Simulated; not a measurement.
# BP (P6_3mc): heat capacity C_V against temperature, fitted and tested on a withheld row

System: BP (P6_3mc), 2 B and 2 P in the cell. Cell as run: a = 3.158, b = 3.158, c = 5.241 Å, angles 90.0, 90.0, 120.0°, 4 atoms. From the study “BP (P6_3mc): from the cell to its phonons”.

Method: DFT LDA, scalar-relativistic, plane waves, PAW; PAW set soft_1. Settings shared by all rows: cutoff 420 eV, 12×12×8 k-mesh, 3×3×2 q-mesh, fixed occupations, PAW set soft 1. The program's warnings: phonon interpolation lacks quadrupole term. Without the field, the optical modes at Γ span 213 to 818 cm⁻¹. With the macroscopic field of the longitudinal modes the top of the zone-centre spectrum lies at 826 cm⁻¹, against 818 cm⁻¹ without it. The tensors are the static, non-resonant ones, while 532 nm light (2.33 eV) lies above the computed gap. These are harmonic frequencies at zero temperature: anharmonic shifts, linewidths and thermal expansion are left out.

Harmonic thermodynamic functions per atom, from the density of states. Interpolated from a 3×3×2 q mesh.

The table, with one value held back:

```tsv
temperature (K)	heat capacity C_V (J/mol-atom/K)
0	0.00
50	0.38
100	2.95
200	9.37
300	14.50
400	17.85
500	19.93
600	21.26
700	22.14
800	?
900	23.18
1000	23.49
```

What heat capacity C_V should the row at temperature = 800 K hold? Fit a suitable law to the other rows.

**Law.** At high temperature the harmonic heat capacity approaches 3R as C_V = 3R (1 − Θ²/20T²), a straight line in 1/T², with Θ the second-moment Debye temperature. Only rows above 0.85 × 3R are used. In symbols, C_V = c0 + c1 (10⁴/T²), with heat capacity C_V in J/mol-atom/K.

**Fit.** Least squares on 4 rows: the means are 0.017633 for 10⁴/T² and 22.5175 for the value; the sums about the means are Sxx = 1.9684e-4 and Sxy = -0.0247306. So c1 = Sxy/Sxx = -125.64 and c0 = 22.5175 − c1 × 0.017633 = 24.7329.

```tsv
temperature (K)	10⁴/T²	computed	fit	computed − fit
600	0.027778	21.26	21.243	0.017
700	0.020408	22.14	22.169	-0.029
900	0.012346	23.18	23.182	-0.002
1000	0.01	23.49	23.477	0.013
```

The intercept, 24.73, stands against 3R = 24.94 J/(mol K). From the slope, Θ = √(−20 × 10⁴ c1 / c0) = 1010 K. The 1/T⁴ term that the line leaves out flattens the slope, so this Θ is somewhat low.

**Prediction.** At temperature = 800 K, 10⁴/T² = 0.015625, so the law predicts 22.770 J/mol-atom/K. The computed value is 22.74 J/mol-atom/K, 0.030 below the prediction (0.1 % of it). The row lies between fitted rows, so this is an interpolation. The miss is 1.6 times the rms residual of the fit, 0.018.

Cost of the run (DFPT phonons, LDA, BP, 4 atoms, k-mesh 12×12×8, cutoff 420 eV, q-mesh 3×3×2): 2.3 min of wall time on 4 threads of Intel Xeon Platinum 8488C (Sapphire Rapids), shared host.

[Logs are printed without paths, hosts, clocks, repeated set-up lines and the standing remarks that a program may print on its own settings, such as how far it seeks lower states.]

[Hosts, paths, dates, database ids (printed as entryN), source tags and the programs' standing remarks are cut or masked in the printed files.]
